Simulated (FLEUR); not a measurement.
# GdCo5: which magnetic order is lowest, part 2 of 2

Aim: find out whether GdCo5 carries moments, and which collinear order costs least.

FLEUR MaX-R8.1; LDA (VWN) with U = 3.6 eV on Gd f; all-electron FLAPW, Dirac cores, scalar-relativistic bands.

So far. Step 2 (Order 1, typed as ferro ++++++): After 26 cycles the largest moment stands at 6.88 μB.

### 3. Start 2: ferri +-----

Another pattern of signs weighs the neighbour shells otherwise.

Input file inp.xml:

```
<?xml version="1.0" encoding="UTF-8" standalone="no"?>
<fleurInput fleurInputVersion="0.39">
   <comment>
      GdCo5
   </comment>
   <calculationSetup>
      <cutoffs Kmax="3.63" Gmax="10.9" GmaxXC="10.9" numbands="0"/>
      <scfLoop itmax="130" minDistance="0.0001" maxIterBroyd="15" imix="Anderson" alpha="0.05" precondParam="0.0" spinf="2.0" sdNocoIR="T"/>
      <coreElectrons ctail="T" frcor="F" kcrel="0" coretail_lmax="0"/>
      <xcFunctional name="vwn" relativisticCorrections="F"/>
      <magnetism jspins="2"/>
      <soc l_soc="F" theta="0.0" phi="0.0" spav="F"/>
      <expertModes spex="0" secvar="F"/>
      <geometryOptimization l_f="F" forcealpha="1.0" forcemix="BFGS" epsdisp="0.00001" epsforce="0.00001"/>
      <ldaU l_linMix="F" mixParam="0.05" spinf="1.0"/>
   </calculationSetup>
   <cell>
      <bzIntegration valenceElectrons="103.0" mode="hist" fermiSmearingEnergy="0.00293995">
         <kPointListSelection listName="default-1"/>
         <xi:include xmlns:xi="http://www.w3.org/2001/XInclude" href="kpts.xml"> </xi:include>
      </bzIntegration>
      <xi:include xmlns:xi="http://www.w3.org/2001/XInclude" href="sym.xml"> </xi:include>
      <bulkLattice scale="1.0">
         <bravaisMatrix>
            <row-1>    9.3730415780537939     0.0000000000000000     0.0000000000000000</row-1>
            <row-2>   -4.6865207890268969     8.1172921173258903     0.0000000000000000</row-2>
            <row-3>    0.0000000000000000     0.0000000000000000     7.5381175110293990</row-3>
         </bravaisMatrix>
      </bulkLattice>
   </cell>
   <atomSpecies>
      <species name="Gadolinium7.001" element="Gd" atomicNumber="64">
         <mtSphere radius="2.8" gridPoints="925" logIncrement="0.014"/>
         <atomicCutoffs lmax="10" lnonsphr="8"/>
         <electronConfig flipSpins="F">
            <coreConfig>(1s1/2) (2s1/2) (2p1/2) (2p3/2) (3s1/2) (3p1/2) (3p3/2) (4s1/2) (3d3/2) (3d5/2) (4p1/2) (4p3/2) (4d3/2) (4d5/2)</coreConfig>
            <valenceConfig>(5s1/2) (5p1/2) (5p3/2) (6s1/2) (4f5/2) (4f7/2) (5d3/2) (5d5/2)</valenceConfig>
            <stateOccupation state="(4f5/2)" spinUp="2.5005" spinDown="0.4995"/>
            <stateOccupation state="(4f7/2)" spinUp="4.0" spinDown="0.0"/>
            <stateOccupation state="(5d3/2)" spinUp="0.4" spinDown="0.0"/>
            <stateOccupation state="(5d5/2)" spinUp="0.6" spinDown="0.0"/>
         </electronConfig>
         <energyParameters s="6" p="6" d="5" f="4"/>
         <ldaU l="3" U="3.6" J="0.0" l_amf="F"/>
         <lo type="SCLO" l="0" n="5" eDeriv="0"/>
         <lo type="SCLO" l="1" n="5" eDeriv="0"/>
      </species>
      <species name="Cobalt (Co-2.000" element="Co" atomicNumber="27">
         <mtSphere radius="2.26" gridPoints="747" logIncrement="0.016"/>
         <atomicCutoffs lmax="8" lnonsphr="6"/>
         <electronConfig flipSpins="F">
            <coreConfig>(1s1/2) (2s1/2) (2p1/2) (2p3/2)</coreConfig>
            <valenceConfig>(3s1/2) (3p1/2) (3p3/2) (4s1/2) (3d3/2) (3d5/2)</valenceConfig>
            <stateOccupation state="(3d3/2)" spinUp="1.3" spinDown="1.5"/>
            <stateOccupation state="(3d5/2)" spinUp="1.2" spinDown="3.0"/>
         </electronConfig>
         <energyParameters s="4" p="4" d="3" f="4"/>
         <lo type="SCLO" l="0" n="3" eDeriv="0"/>
         <lo type="SCLO" l="1" n="3" eDeriv="0"/>
      </species>
   </atomSpecies>
   <atomGroups>
      <atomGroup species="Gadolinium7.001">
         <relPos label="                   1">.0000000000 .0000000000 .0000000000</relPos>
         <force calculate="T" relaxXYZ="TTT"/>
      </atomGroup>
      <atomGroup species="Cobalt (Co-2.000">
         <relPos label="                   2">1.000/2.000 .0000000000 1.000/2.000</relPos>
         <relPos label="                   3">1.000/2.000 1.000/2.000 1.000/2.000</relPos>
         <relPos label="                   4">.0000000000 1.000/2.000 1.000/2.000</relPos>
         <force calculate="T" relaxXYZ="TTT"/>
      </atomGroup>
      <atomGroup species="Cobalt (Co-2.000">
         <relPos label="                   5">1.000/3.000 -1.000/3.000 .0000000000</relPos>
         <relPos label="                   6">-1.000/3.000 1.000/3.000 .0000000000</relPos>
         <force calculate="T" relaxXYZ="TTT"/>
      </atomGroup>
   </atomGroups>
   <output dos="F" band="F" slice="F">
      <bandDOS minEnergy="-.5*Htr" maxEnergy="0.5*Htr" sigma="0.015" storeEVData="T"/>
      <plotting iplot="0" polar="F">
         <plot TwoD="T" vec1="  1.0  0.0  0.0" vec2="  0.0  1.0  0.0" vec3="  0.0  0.0  1.0" zero="  0.0  0.0  0.0" file="plot"/>
      </plotting>
      <moessbauerParams electricFieldGradient="F" isomerShift="F" coreHyperfine="F" valenceHyperfine="F"/>
   </output>
</fleurInput>
```

Input file crystal.txt:

```
GdCo5
&input film=F cartesian=F /
4.96000000002  0.00000000000  0.00000000000
-2.48000000001  4.29548600279  0.00000000000
0.00000000000  0.00000000000  3.98900000000
1.8897261246
1.0 1.0 1.0

6
64 0.00000000000  0.00000000000  0.00000000000 : 7.001
27 0.50000000000  0.00000000000  0.50000000000 : -2.000
27 0.50000000000  0.50000000000  0.50000000000 : -2.000
27 0.00000000000  0.50000000000  0.50000000000 : -2.000
27 0.33333333333  0.66666666667  0.00000000000 : -2.000
27 0.66666666667  0.33333333333  0.00000000000 : -2.000

&kpt div1=8 div2=8 div3=8 gamma=T /
```

Command:

```
$ OMP_NUM_THREADS=1 inpgen -f crystal.txt > inpgen.log  # inp.xml is then edited as shown
$ OMP_NUM_THREADS=1 mpirun -n 4 fleur_MPI > fleur.log
```

The program printed:

```text
[banner, memory and clock lines left out]
Welcome to FLEUR        (www.flapw.de)
      MaX-Release 8.1          (www.max-centre.eu)

 ========== k-point set info ==========
 Selected k-point list: default-1
 k-point list type: mesh
 0 x 0 x 0
 Number of k points: 52

 ------------Calculation Setup---------------------------
 Number of PE/node        :            4
 Number of OMP-threads    :            1
 k-points in parallel     :            4
 pe's per k-point         :            1
 No of k-point loops      :           13
 Eigenvalue solver        :       lapack
 Number of basis functions:          524
 Approximate size of matrices (H+S) per k-point:         0.004 GB
 Iteration:     1   Distance:      19.58184558 me/bohr^3
 Iteration:     2   Distance:      18.45620634 me/bohr^3
 Iteration:     3   Distance:      17.45883773 me/bohr^3
 Iteration:     4   Distance:      14.71206257 me/bohr^3
 Iteration:     5   Distance:       6.84035209 me/bohr^3
 Iteration:     6   Distance:       4.58785422 me/bohr^3
 Iteration:     7   Distance:       3.57522811 me/bohr^3
 Iteration:     8   Distance:       1.47948741 me/bohr^3
 Iteration:     9   Distance:       1.03946054 me/bohr^3
 Iteration:    10   Distance:       0.82097087 me/bohr^3
 Iteration:    11   Distance:       0.25106123 me/bohr^3
 Iteration:    12   Distance:       0.25996214 me/bohr^3
 Iteration:    13   Distance:       0.11377156 me/bohr^3
 Iteration:    14   Distance:       0.07454047 me/bohr^3
 Iteration:    15   Distance:       0.02181687 me/bohr^3
 Iteration:    16   Distance:       0.02244715 me/bohr^3
 Iteration:    17   Distance:       0.02202837 me/bohr^3
 Iteration:    18   Distance:       0.02198927 me/bohr^3
 Iteration:    19   Distance:       0.01405449 me/bohr^3
 Iteration:    20   Distance:       0.00430469 me/bohr^3
 Iteration:    21   Distance:       0.00168487 me/bohr^3
 Iteration:    22   Distance:       0.00126006 me/bohr^3
 Iteration:    23   Distance:       0.00074641 me/bohr^3
 Iteration:    24   Distance:       0.00018271 me/bohr^3
 Iteration:    25   Distance:       0.00012332 me/bohr^3
 Iteration:    26   Distance:       0.00006182 me/bohr^3

 ********************************************************************
 Run finished successfully
 Stop message:
   all done
 ********************************************************************

--- out.xml (last complete iteration) ---
<iteration numberForCurrentRun="   26" overallNumber="   26">
         [... left out ...]
         <bandgap value="0.0022037601" units="eV"/>
         <sumValenceSingleParticleEnergies value="-77.9685329389" units="Htr"/>
         <FermiEnergy value="0.3263957628" units="Htr"/>
         <valenceDensity>
            <mtCharges spin="1">
               <mtCharge atomType="1" total="11.7092547" s="1.1101957" p="3.0211244" d="0.5987822" f="6.9728910"/>
               <mtCharge atomType="2" total="7.2105334" s="1.2154082" p="3.1838469" d="2.7985509" f="0.0099086"/>
               <mtCharge atomType="3" total="7.2262272" s="1.2119707" p="3.1808006" d="2.8209165" f="0.0099563"/>
            </mtCharges>
            <mtCharges spin="2">
               <mtCharge atomType="1" total="4.4478340" s="1.0870448" p="2.9704034" d="0.3243071" f="0.0589023"/>
               <mtCharge atomType="2" total="8.7209992" s="1.2156414" p="3.1611172" d="4.3302144" f="0.0105410"/>
               <mtCharge atomType="3" total="8.7176884" s="1.2164346" p="3.1529743" d="4.3354116" f="0.0097426"/>
            </mtCharges>
            <spinDependentCharge spin="1" total="51.6003276" interstitial="3.8070184" mtSpheres="47.7933092"/>
            <spinDependentCharge spin="2" total="51.3996724" interstitial="3.3534639" mtSpheres="48.0462085"/>
            <totalCharge value="103.0000000000"/>
         </valenceDensity>
         [... left out ...]
         <magneticMomentsInMTSpheres units="muBohr">
            <globalMagMoment atomType="1" vec="0.00000   0.00000   7.26142"/>
            <localMagMoment atomType="1" vec="0.00000   0.00000   7.26142"/>
            <globalMagMoment atomType="2" vec="0.00000   0.00000  -1.51047"/>
            <localMagMoment atomType="2" vec="0.00000   0.00000  -1.51047"/>
            <globalMagMoment atomType="3" vec="0.00000   0.00000  -1.49146"/>
            <localMagMoment atomType="3" vec="0.00000   0.00000  -1.49146"/>
         </magneticMomentsInMTSpheres>
         [... left out ...]
         <totalEnergy value="   -18228.8245741967" units="Htr">
            <sumOfEigenvalues value="   -10941.9849321646">
               <coreElectrons value="-10864.0163992257"/>
               <valenceElectrons value="-77.9685329389"/>
            </sumOfEigenvalues>
            <densityCoulombPotentialIntegral value="-29585.6853193293"/>
            <densityEffectivePotentialIntegral value="-30287.2553793007"/>
            <chargeDenXCDenIntegral value="-529.3978088392"/>
            <FockExchangeEnergyValence value="0.0000000000"/>
            <FockExchangeEnergyCore value="0.0000000000"/>
         [... left out ...]
            <dftUCorrection value="-0.4594977279"/>
            <tkbTimesEntropy value="0.0076483357"/>
            <freeEnergy value="-18228.8322225324"/>
            <extrapolationTo0K value="-18228.8283983646"/>
         </totalEnergy>
         [... left out ...]
         <ldaUDensityMatrixConvergence>
            <distance spin="1" distance="0.000000"/>
            <distance spin="2" distance="0.000001"/>
         </ldaUDensityMatrixConvergence>
         <densityConvergence units="me/bohr^3">
            <chargeDensity spin="1" distance="0.0000477548"/>
            <chargeDensity spin="2" distance="0.0000241858"/>
            <overallChargeDensity distance="0.0000436972"/>
            <spinDensity distance="0.0000618183"/>
         </densityConvergence>
      </iteration>
```

Elapsed: 48 s, on 4 MPI ranks of AMD EPYC 9R45, shared host; peak memory 0.37 GiB; 3.2 min of CPU time.

Spin moment in the muffin-tin sphere by atom:

```tsv
atom	spin moment in the muffin-tin sphere (μB)
Gd1	7.26
Co2	-1.51
Co3	-1.51
Co4	-1.51
Co5	-1.49
Co6	-1.49
```

Numbers from this step:

| Quantity | Value |
| --- | --- |
| free energy | -496031.7944 eV |
| program's band gap on this mesh (in a metal only a level spacing) | 0.002204 eV |
| magnetization | 0.2007 μB |
| final state | ferrimagnetic |

It lies 31.3 meV a seeded atom under the first start, and its largest moment is 7.26 μB against 6.88 μB.

### 4. The states side by side

Free energies are divided by the number of seeded atoms.

Orders:

```tsv
start	final state	typed order kept	energy over the lowest (meV a seeded atom)	largest sphere moment (μB)	net moment (μB a primitive cell)	mesh matched	CPU time (s)
ferro ++++++	ferromagnetic	yes	31.26	6.882	13.93	yes	192.7
ferri +-----	ferrimagnetic	yes	0	7.261	0.2007	yes	192.4
```

### 5. Results

| Property | Result |
| --- | --- |
| lowest state found | ferrimagnetic (typed ferri +-----) |
| largest site spin moment | 7.26 μB |
| next finished state | ferromagnetic, 31.3 meV a seeded atom higher |

**Reading.** The lowest state found is ferrimagnetic, reached from the start ferri +-----, with moments up to 7.26 μB. The next finished state costs 31 meV a seeded atom. Only 2 starts were tried; other patterns of signs, canted and longer-period orders were not. With 6 seeded atoms in the first cell, sign patterns within that cell may remain untried. The f shell is half filled, so the spin-only picture is fair.

[Logs and program files are shortened in this print: banners, set-up blocks, solver, clock and traceback lines can be left out without a mark of their own.]

[Logs are printed without paths, hosts, clocks, repeated set-up lines and the standing remarks that a program may print on its own settings, such as how far it seeks lower states.]

[Hosts, paths, dates, database ids (printed as entryN), source tags and the programs' standing remarks are cut or masked in the printed files.]

[Where a cell is said to come from a database of computed structures, the database is the Materials Project.]
